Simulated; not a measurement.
# The substitutional impurity Be_Al in AlN (F-43m) at charge −1, part 2 of 2

One charge state (−1) of a substitutional impurity in AlN (F-43m), run in a cell of 54 host atoms with 1 Al taken out and 1 Be put in.

Plane-wave PAW DFT, r2SCAN; relaxation and single points of a defect supercell at fixed charge in a uniform background.

So far: Set-up; Relaxing the atoms, r2SCAN.

## Step 3: Single point

Level of this step: plane-wave PAW DFT, r2SCAN; single point of a charged defect supercell on the structure relaxed with r2SCAN; PAW set soft_1.

Defect states can disperse in a cell of this size, so the energy is taken again at a 2×2×2 shifted mesh, on the relaxed structure. This run also reports how far each state near the gap is spread.

The sampling is now a 2×2×2 shifted mesh.

qm1.point/input.yaml reads:

```yaml
crystal:
  checkpoint: "../qm1.relax.run"
  host: checkpoint
total_charge: -1
basis:
  ecutwfc: 500
  xc_grid: 2
hamiltonian:
  xc: r2scan
  pseudopotentials: { kind: paw, paw: { folder: soft_1 } }
kpoints:
  mp_grid: { grid: [2, 2, 2], shift: [0.5, 0.5, 0.5] }
scf:
  occupations: { method: fermi_dirac, width: 0.01 }
  max_iter: 80
output:
  forces: true
  eigenvalues: true
  charged_corrections:
    epsilon: 4.64
    static_epsilon: 8.51
    defect_position: [0.333333, 0.666667, 0.666667]
  eigenstates: { localisation: true }
  populations: true
  band_densities: [{ bands: [v1, v1] }, { bands: [c1, c1] }]
  write_density: true
  write_potential: true
  volumetric_format: npy
checkpoint:
  read: "../qm1.relax.run"
  write: "../qm1.point.run"
  compress: false
  write_wavefunctions: false
  write_every: 100000
```

The run is started by

```console
dft run input.yaml --threads 4 --pin off --max-ram 7536MiB --backend cpu --events-out ev --progress --plain --runs-dir out
```

Numbers of over 12 decimals in the logs are rounded to 6 here.

What it wrote:

```text
[...]
crystal.checkpoint: the structure is that of <dir>, a `relax` run, at its step 5: its result, under r2scan at a charge of -1 e; 54 atoms read, 0 with a starting moment; crystal.structure_sha256 for this input is
[...]
Crystal: 54 atoms, lattice volume = 563.102 Å³
Basis set: ecut = 500 eV, 14331 PW (Γ), exchange–correlation on 144×144×144 points (8 copies of the dense FFT grid, shifted against one another)
Bands: 162, of which v1, the nominal top of the filled ones, is band 108 counted from 1 (107 counted from 0)
Symmetry: 1 space group operations
[...]
k-points: 4 of 8 (time reversal used)
[...]
Stability of the state it starts from, as read at its close in the unpolarized treatment: not read negative (Ritz values of 1 − χ₀K, real part plus size of imaginary part, from 1.0 to 1.6, by its mixing steps under no symmetry)
[...]
SCF iter   7: F=-24610.360038 eV  HF=-24610.360038 eV  |F-HF|=2.16e-9  |Δ(HF+E_count)|=   6.23e-8  Δρ=1.23e-6  dr2=7.81e-9  dr2_τ=6.43e-10  ethr=4.63e-11  ⟨swp⟩=14.2  Hψ=4188  notcnv=0
SCF 1 converged in 7 iterations: F = -24610.360038 eV  dr2 = 7.81e-9
[...]
SCF converged after 7 iterations
Free energy (F): -24610.360038 eV
[...]
Internal energy: -24610.360038 eV  (E = F + TS)
E sigma→0 (E₀):  -24610.360038 eV
Fermi energy:    8.827755 eV
[...]
--- Forces (eV/Å), atoms counted from 1 ---
  atom   1  Al     0.03103916     0.03922510     0.03397450
  atom   2  N     -0.03996999    -0.04102154    -0.04429706
  [... 10 atoms left out ...]
  atom  13  Al     0.05835789     0.03029927     0.03286700
  [... 4 atoms left out ...]
  atom  18  N     -0.10019241    -0.02026096    -0.01473460
  [... 6 atoms left out ...]
  atom  25  Al     0.02744856     0.04882621     0.03856162
  [... 4 atoms left out ...]
  atom  30  N     -0.01574409    -0.10519036    -0.01788802
  atom  31  Al     0.05435602     0.04155005     0.03767628
  [... 2 atoms left out ...]
  atom  34  N     -0.00976545    -0.01386723    -0.09914974
  atom  35  Be     0.04199589     0.04922323     0.04389591
  atom  36  N     -0.04604198    -0.05925043    -0.04670727
  [... 10 atoms left out ...]
  atom  47  Al     0.03085371     0.04771654     0.03241415
  [... 5 atoms left out ...]
  atom  53  Al     0.04335591     0.04439129     0.04884712
  [... 1 atom left out ...]
  max |Σ_I F_I| component: 7.29e-3 eV/Å
--- Charged-cell corrections in eV (Makov–Payne, q = -1.000 e, ε = 4.640 of the electrons, 8.510 with the ions) ---
[...]
E_corr1          = +0.542727  (monopole, q²α_M/2εL)
  F Makov-Payne    = n/a  (the rows are of the electrons' constant alone; dft place-levels tells what screens the charge)
[...]
--- Band table (eV) ---
[...]
[... further k-points left out ...]
--- Löwdin populations: 54 sites ---
  site symbol       q [e]
     0     Al      1.9016
     1      N      6.0540
  [... 10 atoms left out ...]
    12     Al      1.9188
  [... 4 atoms left out ...]
    17      N      6.1749
  [... 6 atoms left out ...]
    24     Al      1.9188
  [... 4 atoms left out ...]
    29      N      6.1747
    30     Al      1.9188
  [... 2 atoms left out ...]
    33      N      6.1748
    34     Be      0.4290
    35      N      6.1724
  [... 10 atoms left out ...]
    46     Al      1.9188
  [... 5 atoms left out ...]
    52     Al      1.9187
  [... 1 atom left out ...]
  spilling = 0.008941 (of n_electrons = 216.000000)
--- Band densities, each state counted as filled ---
  window                                       electrons  max residual (eV)  cut levels
  bands: [v1, v1]                               2.000000             2.4e-9           0
  bands: [c1, c1]                               2.000000             1.5e-4           1
```

Wall time 44 s (4 threads of Arm Neoverse V1, shared host); peak memory 2.5 GiB.

Reading the cycles: dr2 is the Hartree energy of the density residual (eV), the measure of convergence; HF is the Harris–Foulkes estimate of the energy, which meets the free energy F at convergence.

Under r2SCAN at a 2×2×2 shifted mesh the largest force component on this structure is 0.11 eV/Å, so it isn't at rest in these settings.

States next to the filling edge at the first k-point, on the run's own zero (eigenstates.tsv). The participation number counts the atoms that a state is spread over, of 54; bands count from 0.

```
spin  band  energy (eV)  occupation  participation  largest share on  share
both   102        6.261        2.00           27.0               N36   0.07
both   103        6.347        2.00           27.7               N36   0.08
both   104        6.348        2.00           27.8               N36   0.08
both   105        6.439        2.00            8.2               N36   0.30
both   106        6.742        2.00           11.6               N18   0.21
both   107        6.743        2.00           11.6               N30   0.18
both   108       11.669        0.00           49.8               Al1   0.03
both   109       11.670        0.00           49.8              Al39   0.03
both   110       11.695        0.00           49.2              Al37   0.03
both   111       11.883        0.00           53.2                N2   0.02
both   112       12.469        0.00           49.7              Al19   0.03
```

Under r2SCAN at the first k-point of a 2×2×2 shifted mesh, the highest filled state is spread over 12 of 54 atoms, and the lowest empty one, 4.93 eV above it, is spread over 50 of 54 atoms.

Löwdin populations of the atoms near the centre, and their excess over far atoms of the same element, which can also hold differences between inequivalent host sites (the log counts sites from 0):

```
atom  distance from the centre (Å)  electrons  excess
Be35                          0.01      0.429       -
 N30                          1.84      6.175   0.121
 N18                          1.85      6.175   0.121
 N36                          1.85      6.172   0.118
 N34                          1.85      6.175   0.121
Al31                          3.05      1.919   0.016
Al25                          3.05      1.919   0.016
Al53                          3.05      1.919   0.016
```

Smooth density of the highest filled band in the ac plane at fractional y = 0.667, through the centre, with atoms of Al and Be within 0.45 Å of it.

Ten steps, logarithmic in the rise over the least value, from '_' (0.00 × 1e-2 Å⁻³) to '@' (9.97 × 1e-2 Å⁻³), each cell a mean:
```
______________________........__________....::....__
====--::______..::----::..________....__________..--
++****==::..__..--++**++--..______::::::..______::==
**####**++--....--++####++--::__..::------::..__::==
++**%%%%##++--....==##%%##++--......--======::....--
--==##@@@@##++--....==####**++::......::==++==::....
....==##%%##**++--..__==****++--..______::====--..__
____::==******==--::....--====--..________::--::..__
____..::--====----====....::::::____________......__
....____......::++****==::..________..______________
..::..______..--++##%%##++--..____..::::..__________
..::::..____..--++%%@@@@##++::..__..::--::..________
..::::::..____::==**@@@@%%**==::__..::----::..______
____..::::..__..::==**%%%%##++--..____..::----..____
______..::::..______..==****++--..______..----::..__
______........______..--==++++==..________..::::..__
______________________..----==--..__________....____
......__________..::::............::--::..__________
::--::..________::--==--..______..--====--..______..
::----::..______::--++++--..____..--++**==::..____..
..------..________::==++==--..__..--==++++--::..____
__....::::..________..====--::____..::--==++==--..__
______::::::..________::----::..________--++++==::__
______..::::..________..::::::..________::--==--::__
```
Columns run along a (9.3 Å), rows up along c (9.3 Å). Atoms in or near the plane, at fractional coordinates: Al at (0.00, 0.99), Al at (0.00, 0.33), Al at (0.00, 0.67), Al at (0.33, 0.99), Al at (0.33, 0.34), Be at (0.33, 0.67), Al at (0.67, 0.00), Al at (0.66, 0.34), Al at (0.66, 0.67).

Smooth density of the lowest empty band in the ac plane at fractional y = 0.667, through the centre, with atoms of Al and Be within 0.45 Å of it.

Values in units of 1e-3 Å⁻³, 13 rows by 16 columns, each cell a mean:
```
0.8 2.9 5.4 5.8 5.1 1.5 1.9 6.3 7.8 7.8 3.6 1.2 5.9 8.2 8.2 5.1
2.6 2.0 4.4 5.4 5.4 3.9 1.7 3.9 7.5 8.8 6.5 2.1 3.3 7.6 9.4 7.4
2.5 1.5 2.2 2.9 3.5 2.8 1.9 1.4 3.2 6.3 5.7 2.6 1.6 3.0 6.0 6.3
1.0 2.0 2.3 1.2 1.7 1.4 0.9 1.9 2.1 1.6 1.5 1.1 1.7 2.0 1.8 1.6
0.4 2.5 3.9 3.0 2.3 1.2 1.9 3.0 4.4 4.4 1.4 0.8 3.8 5.1 5.4 3.0
2.7 2.2 4.5 4.6 3.6 2.1 1.3 3.0 4.9 6.2 4.7 1.6 3.5 6.7 8.1 6.9
3.7 1.6 2.8 4.3 4.6 3.2 1.9 2.1 4.0 5.6 4.8 2.5 1.7 3.9 7.1 7.1
2.3 1.7 1.8 1.9 2.4 2.2 1.9 1.5 1.7 2.5 2.5 1.7 1.8 1.7 2.6 3.7
0.4 3.0 4.8 4.5 2.5 0.4 1.5 3.6 4.1 3.3 0.7 0.8 3.3 4.2 4.0 1.4
1.7 3.5 7.4 8.0 7.0 3.0 2.0 6.4 8.5 8.7 5.1 1.4 4.2 6.7 7.6 6.2
3.2 1.7 4.2 6.8 6.8 4.2 1.7 3.3 7.3 9.2 6.7 2.5 2.0 4.6 6.9 6.4
2.6 1.8 1.7 2.8 4.4 3.0 1.6 1.6 2.5 5.4 5.2 2.2 1.6 1.9 3.4 4.5
0.6 1.9 2.9 2.5 1.2 0.5 1.4 3.1 3.2 2.0 0.7 0.8 2.7 3.4 2.6 0.9
```
Columns run along a (9.3 Å), rows up along c (9.3 Å). Atoms in or near the plane, at fractional coordinates: Al at (0.00, 0.99), Al at (0.00, 0.33), Al at (0.00, 0.67), Al at (0.33, 0.99), Al at (0.33, 0.34), Be at (0.33, 0.67), Al at (0.67, 0.00), Al at (0.66, 0.34), Al at (0.66, 0.67).

Electrostatic potential energy in the ac plane at fractional y = 0.667, through the centre, with atoms of Al and Be within 0.45 Å of it. With pseudopotentials it is smooth inside the atoms' cores, unlike the true potential.

Ten even steps from '_' (-8 eV) to '@' (16 eV), each cell a mean:
```
@@##..--****--..**@@--..++##**::::####..::**##++..==
..::__--**##**--..::..__==**##++::....__::++##**++..
--::--++**######++--::--++######**==--::==**######**
##**++**##########**++++**####**####**++++######**##
**++::::**##########==..==****==++****--..++**++==++
::==::__==##++--==**++....++==____::====..--++--____
==..====++**--____..++++++++--..++==..--++++++::..++
@@==::++####==______..**####==..##@@++..++##**--..%%
%%**..--####**::______==####**::::####..--**##++::--
....__--**####**--....==######++::....__::**####++::
==----++**########**++**########**==----++**######**
**++++**############**++############**++++##########
**++::--****++==++**==..==****====****--::++**++==++
::==::..==++..__..--==..::++==....::==--..--++--__..
--..====++++..--++--::==++++--..++==..--==++++::..++
@@--::++##**..==@@@@::--****==..##@@**..++##**--::%%
%%++__==**##==..++%%--..++##**::::####..::**##++..==
....__--**##**==........==**##++::....__::**##**++..
==::--++**####**++==--==**######**==----++**######**
**++++**##########**++++**####**####**++**##########
**++::--****++++****==..==****++++****--..++****++++
--==::..==++::__..====....++==..__..==--__--++--....
::..====++==__::==..::++++++--__====..--++++++::..==
@@==..++##++..==@@%%..--****==__##@@**..==##**--..%%
```
Columns run along a (9.3 Å; values clipped at the 3rd and 97th percentile), rows up along c (9.3 Å). Atoms in or near the plane, at fractional coordinates: Al at (0.00, 0.99), Al at (0.00, 0.33), Al at (0.00, 0.67), Al at (0.33, 0.99), Al at (0.33, 0.34), Be at (0.33, 0.67), Al at (0.67, 0.00), Al at (0.66, 0.34), Al at (0.66, 0.67).

From the caveats of place-levels on the r2SCAN run of this state at a 2×2×2 shifted mesh, each cut to its opening words:

- charge −1: it parts from the run at its places by a charge that spreads by about 1.9 Å along one vector (1.3 Å or more is wide), by its potential at epsilon 4.64, taken [...]
- charge −1: its alignment with the host at atomic sites is doubtful: the mean over the far sites moves by +0.0654 eV from their farther parts to their nearer, more than [...]

## Step 4: Results

| Item | Value |
| --- | --- |
| charge | −1 |
| total moment | none, the run has no spin polarisation |
| energy gained in the first finished relaxation of this state as set up | 1.91 eV, from the randomly displaced start |
| largest displacement from the ideal sites | 0.04 Å |
| neighbours of Be35 | N 1.84, N 1.85, N 1.85, N 1.86, Al 3.05, Al 3.05, Al 3.05, Al 3.05, Al 3.05, Al 3.05, Al 3.05, Al 3.05, Al 3.05, Al 3.06 Å |
| move of Be35 off its site | 0.01 Å |
| highest filled state at the first k-point | spread over 12 of 54 atoms |
| lowest empty state at the first k-point | 4.93 eV above it, spread over 50 of 54 atoms |

At charge −1 the cell relaxes by 1.91 eV from its start (a figure that depends in part on that start) in its first finished relaxation; after the last one (r2SCAN) atoms stand up to 0.04 Å from the ideal sites; at the first k-point the highest filled state is spread over 12 of 54 atoms and the lowest empty one lies 4.93 eV above it. place-levels (r2SCAN) holds charge −1 at 0 μB, and puts (0/−1) at 0.68 eV above the valence top, with a gap of 3.92 eV. The energy fell by 1.907 eV from the randomly displaced start; against the sites as typed, N18 ends farthest off, by 0.04 Å, once the mean shift is taken out. Against a neutral run at the same places, place-levels reads the difference in charge as wide (1.91 Å where it is widest against the cell, wide from 1.31 Å); the carrier so read can be that of either run. Limits: r2SCAN makes the gap too small and tends to spread out bound carriers; force components of up to 0.11 eV/Å remain in a run at the final settings.

[Logs are printed without paths, hosts, clocks, repeated set-up lines and the standing remarks that a program may print on its own settings, such as how far it seeks lower states.]

[Hosts, paths, dates, database ids (printed as entryN), source tags and the programs' standing remarks are cut or masked in the printed files.]

[A defect's name tells the site on which it was built; relaxed atoms can leave that site.]

[For some hosts the program warned that the k-mesh of the response run may be too coarse for force constants and the static dielectric constant; such warnings are not shown here.]
